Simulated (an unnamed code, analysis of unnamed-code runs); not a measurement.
# Moving an added hole between O sites in YPO4 (I4_1/amd), part 3 of 4

Aim: the energy barrier that a trapped hole meets when it moves from one O atom to another one nearby in YPO4 (I4_1/amd). The model is a cell of 96 host atoms.

unnamed code; plane-wave PAW DFT, PBEsol+U; relaxation of all atoms of a supercell at fixed charge in a uniform background; PAW set soft_1.

So far. Step 3 (The hole on the first site): The largest changes of the moments are 0.70 μB on O10, 0.02 μB on O7 and 0.02 μB on O6. The largest part sits on the chosen site. Step 4 (The hole on the second site): The largest changes of the moments are 0.70 μB on O11, 0.02 μB on O6 and 0.02 μB on O7. The largest part sits on the chosen site.

## Step 5: Points on the line between the two structures

Level of this step: plane-wave PAW DFT, PBEsol+U; single point of a supercell at fixed charge in a uniform background; PAW set soft_1 (unnamed code).

All atoms move on the straight line between the two relaxed structures, 3.08 amu^1/2 Å long in mass-weighted terms. Each point starts from the state of the point before, once from either end, so that both localised states can be followed; the midpoint is also started with the carrier shared.

Contents of A.x0500/input.yaml:

```yaml
crystal:
  lattice:
    - [-6.89181453, 6.89181453, 6.00137829]
    - [6.89181453, -6.89181453, 6.00137829]
    - [6.89181453, 6.89181453, -6.00137829]
  atoms:
    - { symbol: "Y", position: [-0.001747, -0.004536, -0.003321] }
    - { symbol: "Y", position: [0.374622, 0.12428, 0.249715] }
    - { symbol: P, position: [0.116879, 0.36723, 0.249819] }
    - { symbol: P, position: [0.248459, 0.250231, 0.00124] }
    - { symbol: O, position: [0.084661, 0.172934, 0.411897] }
    - { symbol: O, position: [0.046039, 0.384073, 0.337502] }
    - { symbol: O, position: [0.046039, 0.208706, 0.162136] }
    - { symbol: O, position: [0.256277, 0.171626, 0.087684] }
    - { symbol: O, position: [0.328467, 0.243789, 0.412499] }
    - { symbol: O, position: [0.287417, 0.450255, 0.33733], spin: 1.0 }
    - { symbol: O, position: [0.112394, 0.450257, 0.162307] }
    - { symbol: O, position: [0.324859, 0.415177, 0.089785] }
    - { symbol: "Y", position: [0.000439, 0.000353, 0.500257] }
    - { symbol: "Y", position: [0.37428, 0.124631, 0.74982] }
    - { symbol: P, position: [0.124424, 0.374933, 0.750107] }
    - { symbol: P, position: [0.249698, 0.250707, 0.499161] }
    - { symbol: O, position: [0.08341, 0.171625, 0.914816] }
    - { symbol: O, position: [0.045689, 0.383093, 0.836611] }
    - { symbol: O, position: [0.045901, 0.209848, 0.663562] }
    - { symbol: O, position: [0.257494, 0.172144, 0.58552] }
    - { symbol: O, position: [0.327943, 0.243967, 0.915492] }
    - { symbol: O, position: [0.289504, 0.453537, 0.836925] }
    - { symbol: O, position: [0.116518, 0.453631, 0.663678] }
    - { symbol: O, position: [0.328466, 0.416137, 0.584847] }
    - { symbol: "Y", position: [-0.005962, 0.501481, -0.007273] }
    - { symbol: "Y", position: [0.381173, 0.631523, 0.249819] }
    - { symbol: P, position: [0.124424, 0.874487, 0.249661] }
    - { symbol: P, position: [0.249993, 0.750218, -5.5e-05] }
    - { symbol: O, position: [0.083412, 0.668765, 0.411955] }
    - { symbol: O, position: [0.045901, 0.882509, 0.336223] }
    - { symbol: O, position: [0.045689, 0.709248, 0.162765] }
    - { symbol: O, position: [0.255605, 0.670058, 0.085717] }
    - { symbol: O, position: [0.324862, 0.735246, 0.409853] }
    - { symbol: O, position: [0.289505, 0.952748, 0.336137] }
    - { symbol: O, position: [0.116519, 0.953011, 0.163058] }
    - { symbol: O, position: [0.328788, 0.914982, 0.086779] }
    - { symbol: "Y", position: [-0.001746, 0.501745, 0.502958] }
    - { symbol: "Y", position: [0.374621, 0.625078, 0.750512] }
    - { symbol: P, position: [0.125223, 0.875573, 0.749819] }
    - { symbol: P, position: [0.248461, 0.74739, 0.498398] }
    - { symbol: O, position: [0.084863, 0.672391, 0.912641] }
    - { symbol: O, position: [0.046362, 0.882984, 0.836092] }
    - { symbol: O, position: [0.046361, 0.71044, 0.663546] }
    - { symbol: O, position: [0.256278, 0.668766, 0.584822] }
    - { symbol: O, position: [0.328788, 0.74218, 0.913976] }
    - { symbol: O, position: [0.290227, 0.954151, 0.836245] }
    - { symbol: O, position: [0.117375, 0.954152, 0.663394] }
    - { symbol: O, position: [0.327945, 0.912624, 0.584146] }
    - { symbol: "Y", position: [0.499566, 0.000353, -0.000617] }
    - { symbol: "Y", position: [0.86989, 0.12024, 0.249819] }
    - { symbol: P, position: [0.624294, 0.374933, 0.249977] }
    - { symbol: P, position: [0.751015, 0.250707, 0.000478] }
    - { symbol: O, position: [0.584085, 0.17112, 0.413665] }
    - { symbol: O, position: [0.545951, 0.383094, 0.336873] }
    - { symbol: O, position: [0.545754, 0.209848, 0.163415] }
    - { symbol: O, position: [0.760506, 0.172935, 0.087742] }
    - { symbol: O, position: [0.828049, 0.242309, 0.413728] }
    - { symbol: O, position: [0.789421, 0.453631, 0.336581] }
    - { symbol: O, position: [0.61608, 0.453538, 0.163502] }
    - { symbol: O, position: [0.830759, 0.416138, 0.08714] }
    - { symbol: "Y", position: [0.499253, 3.0e-06, 0.500218] }
    - { symbol: "Y", position: [0.874033, 0.124279, 0.749125] }
    - { symbol: P, position: [0.623556, 0.373906, 0.749819] }
    - { symbol: P, position: [0.749064, 0.249711, 0.500114] }
    - { symbol: O, position: [0.586093, 0.172144, 0.914119] }
    - { symbol: O, position: [0.545315, 0.382115, 0.836269] }
    - { symbol: O, position: [0.545315, 0.209216, 0.66337] }
    - { symbol: O, position: [0.756923, 0.17112, 0.586502] }
    - { symbol: O, position: [0.830759, 0.243789, 0.914791] }
    - { symbol: O, position: [0.788783, 0.45329, 0.835663] }
    - { symbol: O, position: [0.617095, 0.45329, 0.663976] }
    - { symbol: O, position: [0.827501, 0.414958, 0.586924] }
    - { symbol: "Y", position: [0.499251, 0.499203, -0.000581] }
    - { symbol: "Y", position: [0.874033, 0.625078, 0.249924] }
    - { symbol: P, position: [0.625136, 0.875487, 0.249819] }
    - { symbol: P, position: [0.749063, 0.749119, -0.000477] }
    - { symbol: O, position: [0.58381, 0.670058, 0.413921] }
    - { symbol: O, position: [0.54631, 0.882987, 0.336146] }
    - { symbol: O, position: [0.54631, 0.710334, 0.163492] }
    - { symbol: O, position: [0.756922, 0.670589, 0.085973] }
    - { symbol: O, position: [0.827673, 0.742179, 0.412861] }
    - { symbol: O, position: [0.789832, 0.953703, 0.336298] }
    - { symbol: O, position: [0.616873, 0.953703, 0.16334] }
    - { symbol: O, position: [0.828048, 0.91449, 0.085909] }
    - { symbol: "Y", position: [0.508223, 0.501481, 0.506912] }
    - { symbol: "Y", position: [0.875392, 0.625742, 0.749819] }
    - { symbol: P, position: [0.624294, 0.874487, 0.749531] }
    - { symbol: P, position: [0.749742, 0.750218, 0.499694] }
    - { symbol: O, position: [0.584084, 0.670589, 0.913135] }
    - { symbol: O, position: [0.545754, 0.882509, 0.836076] }
    - { symbol: O, position: [0.545949, 0.709248, 0.663026] }
    - { symbol: O, position: [0.759218, 0.672392, 0.586998] }
    - { symbol: O, position: [0.8275, 0.740745, 0.912713] }
    - { symbol: O, position: [0.789421, 0.95301, 0.83596] }
    - { symbol: O, position: [0.61608, 0.952749, 0.662712] }
    - { symbol: O, position: [0.827672, 0.914982, 0.585663] }
total_charge: 1
basis:
  ecutwfc: 420
  xc_grid: 2
hamiltonian:
  xc: pbesol
  hubbard:
    sites: [{ species: O, l: p, u_eff: 8.0 }]
    projectors: ortho-atomic
  pseudopotentials: { kind: paw, paw: { folder: soft_1 }, xc_functional: pbe }
kpoints:
  mp_grid: { grid: [1, 1, 1] }
magnetization:
  spin_polarized: true
  initial_magnetization: 1
  spin_locking: { lock_magnetization: hard }
scf:
  occupations: { method: fermi_dirac, width: 0.01 }
  max_iter: 120
  lower_state_search: "off"
output:
  forces: true
  eigenvalues: true
  eigenstates: { localisation: true }
  write_density: true
  write_potential: true
  volumetric_format: npy
checkpoint:
  read: "../A.x0375.run"
  write: "../A.x0500.run"
  compress: false
  write_wavefunctions: true
  write_every: 100000
```

Launch:

```bash
$ dft run input.yaml --threads 4 --pin off --max-ram 17899MiB --backend cpu --events-out ev --progress --plain --runs-dir out
```

Numbers of over 12 decimals in the logs are rounded to 6 here.

The log of the run:

```text
[...]
Warning: the atoms were moved onto the symmetric positions of the space group found under crystal.symmetry.tolerance 1.0e-5 (fractional; [...]
Warning: checkpoint.read: the run can stay near the saved state's solution: 96 site(s) moved relative to the saved geometry (max |Δs| = 3.445e-3 fractional); [...]
[...]
Crystal: 96 atoms, lattice volume = 1140.192 Å³
Basis set: ecut = 420 eV, 22273 PW (Γ), exchange–correlation on 160×160×160 points (8 copies of the dense FFT grid, shifted against one another)
Bands: 416, of which v1, the nominal top of the filled ones, is band 320 counted from 1 (319 counted from 0)
Symmetry: 2 space group operations
[...]
k-points: 1
[...]
Starting moments: Σ|m| = 1 μB on 1 of 96 sites; this step starts from the density that it was given
[...]
iter 1 solved again at ethr=3.15e-6 eV; its pass at ethr=3.10e-3 eV (dr2=2.01e-2 eV) is discarded
[...]
SCF iter   7: F=-108409.768654 eV  HF=-108409.768654 eV  |F-HF|=1.01e-8  |Δ(HF+E_count)|=   6.38e-8  Δρ=1.26e-6 (↑1.25e-6 ↓1.26e-6)  dr2=4.69e-8  dr2_m=3.45e-9  M=1.000 μB ∫|m|=1.110 μB  ethr=1.56e-11  ⟨swp⟩=16.5  Hψ=6645  notcnv=0
SCF 1 converged in 7 iterations: F = -108409.768654 eV  dr2 = 4.69e-8
[...]
SCF converged after 7 iterations
Stability checked in part: among states of this total moment the steps that led to this state did not find it unstable. No probe was made; neither looks for a lower state of another moment (fixed_total_moment; see scf.lower_state_search)
Magnetization: 1.0000 μB (320.0000 up, 319.0000 down)
Absolute magnetization: 1.1098 μB (∫|ρ↑−ρ↓|, with the PAW one-centre terms)
[...]
Per-site moments (μB) at R_I (Å): [(-0.000121628, 0.943619), (-2.841359088574319e-5, 0.955571), (-0.00611508, 0.609562), [... 93 left out ...]
Free energy (F): -108409.768654 eV
[...]
Internal energy: -108409.768654 eV  (E = F + TS)
E sigma→0 (E₀):  -108409.768654 eV
Fermi energy:    5.330084 (↑ 8.156908, ↓ 5.327140) eV
[...]
--- Forces (eV/Å), atoms counted from 1 ---
  atom   1  Y     -0.02214758    -0.05646068     0.00344732
  atom   2  Y     -0.22332870     0.06566711    -0.07636203
  atom   3  P      0.00000000    -7.39233609     0.73317340
  [... 2 atoms left out ...]
  atom   6  O      0.22494816     1.01284236    -0.21489747
  atom   7  O     -0.22494816     1.01284236    -0.21489747
  [... 2 atoms left out ...]
  atom  10  O      0.00000000     2.08164002     0.79343419
  atom  11  O      0.00000000     2.77651293    -0.92832113
  atom  12  O      0.00079586     0.32397293     0.01926199
  [... 13 atoms left out ...]
  atom  26  Y      0.00000000    -1.19207578    -0.04879871
  [... 5 atoms left out ...]
  atom  32  O      0.00000000    -0.03590565     0.25224654
  atom  33  O     -0.00079586     0.32397293     0.01926199
  [... 43 atoms left out ...]
  atom  77  O      0.00000000    -0.07462029    -0.28026467
  [... 19 atoms left out ...]
  max |Σ_I F_I| component: 1.62e-4 eV/Å
--- Band table (eV) ---
[...]
Occupation matrices written to <dir>
```

Wall time 39 s (4 threads of Arm Neoverse V2, shared host); peak memory 2.7 GiB.

The column dr2 measures how far the density is from self-consistency, as an energy; F and HF (Harris–Foulkes) agree once it is small.

From eigenstates.tsv, first k-point; energies on the run's zero. The participation number counts the atoms that a state is spread over, of 96; bands count from 0.

```
spin  band  energy (eV)  occupation  participation  largest share on  share
down   313        4.100        1.00           45.5               O66   0.04
down   314        4.120        1.00           28.1               O65   0.07
down   315        4.152        1.00           30.6               O36   0.06
down   316        4.244        1.00           43.3               O18   0.05
down   317        4.254        1.00           40.1               O60   0.04
down   318        4.272        1.00           35.5               O60   0.06
down   319        6.380        0.00            1.7               O10   0.77
down   320       12.112        0.00            4.8               Y85   0.44
down   321       12.321        0.00            9.8               Y26   0.27
down   322       12.370        0.00           20.9               Y14   0.14
down   323       12.395        0.00           12.3                Y1   0.18
  up   314        4.097        1.00           42.5               O66   0.04
  up   315        4.115        1.00           28.1               O65   0.07
  up   316        4.138        1.00           28.4               O60   0.08
  up   317        4.240        1.00           42.9               O18   0.05
  up   318        4.252        1.00           39.7               O60   0.04
  up   319        4.269        1.00           36.4               O60   0.06
  up   320       12.042        0.00            4.2               Y85   0.48
  up   321       12.319        0.00            9.5               Y26   0.28
  up   322       12.361        0.00           22.3               Y14   0.13
  up   323       12.372        0.00           13.7                Y1   0.17
  up   324       12.485        0.00           10.5               Y50   0.26
```

Under PBEsol+U (8 eV) at the zone centre alone, the highest filled state is spin down, spread over 35 of 96 atoms, and the lowest empty one, 2.11 eV above it, is spin down, spread over 2 of 96 atoms.

The largest moments in the atoms' spheres: O10 0.63, O7 0.03, O6 0.03, O11 0.01, O12 0.01, O33 0.01 μB.

Spin density in the ac plane at fractional y = 0.456, through the centre, with atoms of O and Y within 0.45 Å of it.

Values in units of 1e-1 e/Å³, 13 rows by 16 columns, each cell a mean:
```
0.0 0.0 0.0 0.0 0.0 0.0 0.0 0.0 0.0 0.0 0.0 0.0 0.0 0.0 0.0 0.0
0.0 0.0 0.0 0.0 0.0 0.0 0.0 0.0 0.0 0.0 0.0 0.0 0.0 0.0 0.0 0.0
0.0 0.0 0.0 0.0 0.0 0.0 0.0 0.0 0.0 0.0 0.0 0.0 0.0 0.0 0.0 0.0
0.0 0.0 0.0 0.0 0.0 0.0 0.0 0.0 0.0 0.0 0.0 0.0 0.0 0.0 0.0 0.0
0.0 0.0 0.0 0.0 0.0 0.0 0.0 0.0 0.0 0.0 0.0 0.0 0.0 0.0 0.0 0.0
0.0 0.0 0.0 0.0 0.0 0.0 0.0 0.0 0.0 0.0 0.0 0.0 0.0 0.0 0.0 0.0
0.0 0.0 0.0 0.0 0.0 0.0 0.0 0.0 0.0 0.0 0.0 0.0 0.0 0.0 0.0 0.0
0.0 0.0 0.0 0.1 1.4 0.3 0.0 0.0 0.0 0.0 0.0 0.0 0.0 0.0 0.0 0.0
0.0 0.0 0.0 0.8 8.0 2.8 0.1 0.0 0.0 0.0 0.0 0.0 0.0 0.0 0.0 0.0
0.0 0.0 0.0 0.0 0.6 0.4 0.0 0.0 0.0 0.0 0.0 0.0 0.0 0.0 0.0 0.0
0.0 0.2 0.1 0.0 0.0 0.0 0.0 0.0 0.0 0.0 0.0 0.0 0.0 0.0 0.0 0.0
0.0 0.0 0.0 0.0 0.0 0.0 0.0 0.0 0.0 0.0 0.0 0.0 0.0 0.0 0.0 0.0
0.0 0.0 0.0 0.0 0.0 0.0 0.0 0.0 0.0 0.0 0.0 0.0 0.0 0.0 0.0 0.0
```
Columns run along a (11.4 Å), rows up along c (11.4 Å). Atoms in or near the plane, at fractional coordinates: O at (0.29, 0.34), O at (0.11, 0.16), O at (0.32, 0.09), O at (0.29, 0.84), O at (0.12, 0.66), O at (0.33, 0.58), Y at (0.99, 0.99), Y at (0.00, 0.50), O at (0.79, 0.34), O at (0.62, 0.16), O at (0.83, 0.09), O at (0.79, 0.84), O at (0.62, 0.66), O at (0.83, 0.59) and more.

(Continued in part 4 of 4.)

[Logs are printed without paths, hosts, clocks, repeated set-up lines and the standing remarks that a program may print on its own settings, such as how far it seeks lower states.]

[Hosts, paths, dates, database ids (printed as entryN), source tags and the programs' standing remarks are cut or masked in the printed files.]
